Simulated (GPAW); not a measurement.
# Optical spectrum of PbSe (Clausthalite), level by level

Aim: to see which settings the spectrum of PbSe (Clausthalite) depends on, and what each costs.

Main program and level: GPAW 26.7.0; DFT, PBE, plane-wave PAW (GPAW data sets), scalar-relativistic, RPA, optical limit.

Most raw output is cut from this account.

### 1. Starting point

Symmetry: Fm-3m, No. 225, cubic system. The conventional cell has a = 6.121 Å, b = 6.121 Å, c = 6.121 Å, α = 90.00°, β = 90.00°, γ = 90.00°. Nearest to Pb lie 6 Se at 3.06 Å. Nearest to Se lie 6 Pb at 3.06 Å. Farther neighbours and most contacts between anions are not listed.

### 2. Ground state

The self-consistent density comes first; it also tells whether there is a gap, which decides the occupations and the need for a Drude term.

This step: DFT, PBE, plane-wave PAW (GPAW data sets), scalar-relativistic, ground state (GPAW 26.7.0).

The input, gs.py:

```python
from ase import Atoms
from ase.dft.bandgap import bandgap
from gpaw import GPAW, PW, FermiDirac

atoms = Atoms(['Pb', 'Se'],
              cell=[[0.000000000000, 3.060650000000, 3.060650000000],
                    [3.060650000000, 0.000000000000, 3.060650000000],
                    [3.060650000000, 3.060650000000, 0.000000000000]],
              scaled_positions=[[0.000000000000, 0.000000000000, 0.000000000000],
                                [0.500000000000, 0.500000000000, 0.500000000000]],
              pbc=[True, True, True])
atoms.calc = GPAW(mode=PW(500), xc='PBE', kpts={'size': (6, 6, 6), 'gamma': True},
                  occupations=FermiDirac(0.05), maxiter=150, txt='gs.txt')
print('energy (eV)', atoms.get_potential_energy())
print('Fermi level (eV)', atoms.calc.get_fermi_level())
print('valence electrons', atoms.calc.get_number_of_electrons())
print('gap (eV)', bandgap(atoms.calc, output=None)[0])
print('direct gap (eV)', bandgap(atoms.calc, direct=True, output=None)[0])
atoms.calc.write('gs.gpw')
```

Run with:

```console
OMP_NUM_THREADS=1 python gs.py
```

Wall time 7.4 s (1 thread of Arm Neoverse V1, shared host); peak memory 0.14 GiB.

This step gave:

- energy: -8.396 eV
- Fermi energy: 6.261 eV
- gap on the k-mesh: 0.2438 eV
- direct gap on the mesh: 0.2438 eV
- electrons: 20

There is a gap, 0.24 eV on this mesh (points off the mesh can give less), so no carriers' term is needed.

### 3. Bands for the response

The response needs many more empty bands than the density does.

This step: DFT, PBE, plane-wave PAW (GPAW data sets), scalar-relativistic, bands at fixed density (GPAW 26.7.0).

The input, nscf.py:

```python
from ase.dft.bandgap import bandgap
from gpaw import GPAW, FermiDirac

calc = GPAW('gs.gpw').fixed_density(kpts={'size': (10, 10, 10), 'gamma': True}, nbands=45, convergence={'bands': 39},
                                    occupations=FermiDirac(0.001), txt='nscf.txt')
print('gap (eV)', bandgap(calc, output=None)[0])
print('direct gap (eV)', bandgap(calc, direct=True, output=None)[0])
print('top band over the Fermi level (eV)', min(calc.get_eigenvalues(kpt=k)[38] for k in range(len(calc.get_ibz_k_points()))) - calc.get_fermi_level())
calc.write('full.gpw', mode='all')
```

Run with:

```console
OMP_NUM_THREADS=1 python nscf.py
```

Elapsed: 1.8 min, on 1 thread; peak memory 0.21 GiB.

### 4. Dielectric function, RPA

Transitions between filled and empty bands, summed over the zone, give the optical response, so mesh, band count and broadening shape it.

The induced potential is part of this response.

This step: DFT, PBE, plane-wave PAW (GPAW data sets), scalar-relativistic, RPA, optical limit (GPAW 26.7.0).

The input, df.py:

```python
from gpaw.response.df import DielectricFunction

df = DielectricFunction('full.gpw', frequencies={'type': 'nonlinear', 'domega0': 0.03, 'omega2': 8},
                        ecut=60,
                        eta=0.1,
                        nbands=39,
                        txt='df.txt')
for direction in ['x']:
    df.get_dielectric_function(xc='RPA', direction=direction, filename=f'df_{direction}.csv')
```

Run with:

```console
OMP_NUM_THREADS=1 python df.py
```

Elapsed: 13 s, on 1 thread; peak memory 0.3 GiB.

This step gave:

```
electronic dielectric constant ε∞, mean over x, y and z (by symmetry where fewer were run) : 28.82
centre of weight of the strongest loss peak in the window                                  : 15.13 eV
```

The Im ε, E ∥ x has structure finer than the step of the table below, so its rows give means over 1 eV, whole bins alone (the curve runs from 0 to 21.9 eV). Peaks (eV: height): 0.2: 12.2, 2.4: 60.8.

Sum at mesh points, not converged in k; values under the direct gap are tails of Lorentzian lines. Im ε, E ∥ x against photon energy; means over each step:

```tsv
photon energy (eV)	Im ε, E ∥ x
1	5.05
2	27.1
3	21.3
4	9.30
5	3.73
6	2.50
7	2.32
8	2.66
9	1.97
10	1.51
11	1.21
12	1.10
13	0.983
14	0.574
15	0.378
16	0.302
17	0.280
18	0.461
19	0.633
20	0.518
21	0.510
```

### 5. ALDA kernel

The adiabatic LDA kernel adds short-range exchange and correlation to the response; in crystals it binds no excitons.

This step: DFT, PBE, plane-wave PAW (GPAW data sets), scalar-relativistic, linear-response TDDFT with the ALDA kernel, optical limit (GPAW 26.7.0).

df.py: that of step 4 with these lines changed.

```diff
@@ -8,2 +8,2 @@
 for direction in ['x']:
-    df.get_dielectric_function(xc='RPA', direction=direction, filename=f'df_{direction}.csv')
+    df.get_dielectric_function(xc='ALDA', direction=direction, filename=f'df_{direction}.csv')
```

Run with:

```console
OMP_NUM_THREADS=1 python df.py
```

Elapsed: 16 s, on 1 thread; peak memory 0.86 GiB.

Read-outs, printed or worked out from the files:

```
electronic dielectric constant ε∞, mean over x, y and z (by symmetry where fewer were run) : 29.62
centre of weight of the strongest loss peak in the window                                  : 15.15 eV
```

The Im ε has structure finer than the step of the table below, so its rows give means over 0.5 eV, whole bins alone (the curve runs from 0 to 21.9 eV). Peaks (eV: height): base run 0.24: 12.2, 2.39: 60.8; ALDA kernel 0.24: 12.3, 2.39: 63.7.

The runs together. The Im ε by photon energy; means over each step:

```tsv
photon energy (eV)	base run	ALDA kernel
0.5	3.63	3.68
1.0	4.01	4.20
1.5	10.8	11.3
2.0	21.1	23.0
2.5	43.3	44.7
3.0	17.9	18.4
3.5	17.5	17.3
4.0	7.69	7.30
4.5	4.90	4.77
5.0	3.47	3.40
5.5	2.96	2.92
6.0	2.36	2.42
6.5	2.36	2.51
7.0	2.41	2.64
7.5	2.38	2.68
8.0	2.83	3.12
8.5	2.38	2.53
9.0	1.95	2.06
9.5	1.60	1.71
10.0	1.61	1.69
10.5	1.27	1.37
11.0	1.26	1.34
11.5	1.13	1.21
12.0	1.06	1.09
12.5	0.950	0.969
13.0	1.03	1.01
13.5	0.823	0.730
14.0	0.562	0.519
14.5	0.475	0.450
15.0	0.353	0.343
15.5	0.324	0.312
16.0	0.303	0.300
16.5	0.304	0.301
17.0	0.273	0.286
17.5	0.288	0.318
18.0	0.452	0.515
18.5	0.660	0.712
19.0	0.616	0.624
19.5	0.627	0.629
20.0	0.499	0.481
20.5	0.440	0.441
21.0	0.536	0.554
21.5	0.486	0.470
```

ε∞ goes from 28.8 to 29.6 and the centre of weight of the strongest loss peak hardly moves (15.13 to 15.15 eV), at about the same cost with the bands' step included (this step alone took 16 s, against 13 s).

### 6. What came out

```yaml
electronic_dielectric_constant_eps_infinity_mean_over_x_y_and_z_by_symmetry_where_fewer_were_run_rpa: 28.8
centre_of_weight_of_the_strongest_loss_peak_in_the_window_first_axis: 15.1 eV
```

In words: ε∞ moves in “ALDA kernel” (+3 %). On the mesh the gap is 0.24 eV and the least direct gap 0.24 eV. In the base spectrum excitons and phonon-assisted transitions are missing; PBE gaps are as a rule too small, which pulls the onset down and ε∞ up, while the missing spin-orbit coupling works the other way with such heavy atoms. Spin-orbit coupling is left out although heavy atoms are present. The gap is small and seen on the mesh alone; bands may touch between the points, and no carriers' term was added. In the base run the sum runs over mesh points 0.18 Å⁻¹ apart with no interpolation, so peaks are partly noise of the mesh; over so small a direct gap single mesh points weigh heavily, so ε∞, n and their changes from run to run can be far off.

[Machine, clock and banner lines and Python warnings are left out of the logs.]

[Logs are printed without paths, hosts, clocks, repeated set-up lines and the standing remarks that a program may print on its own settings, such as how far it seeks lower states.]

[Hosts, paths, dates, database ids (printed as entryN), source tags and the programs' standing remarks are cut or masked in the printed files.]
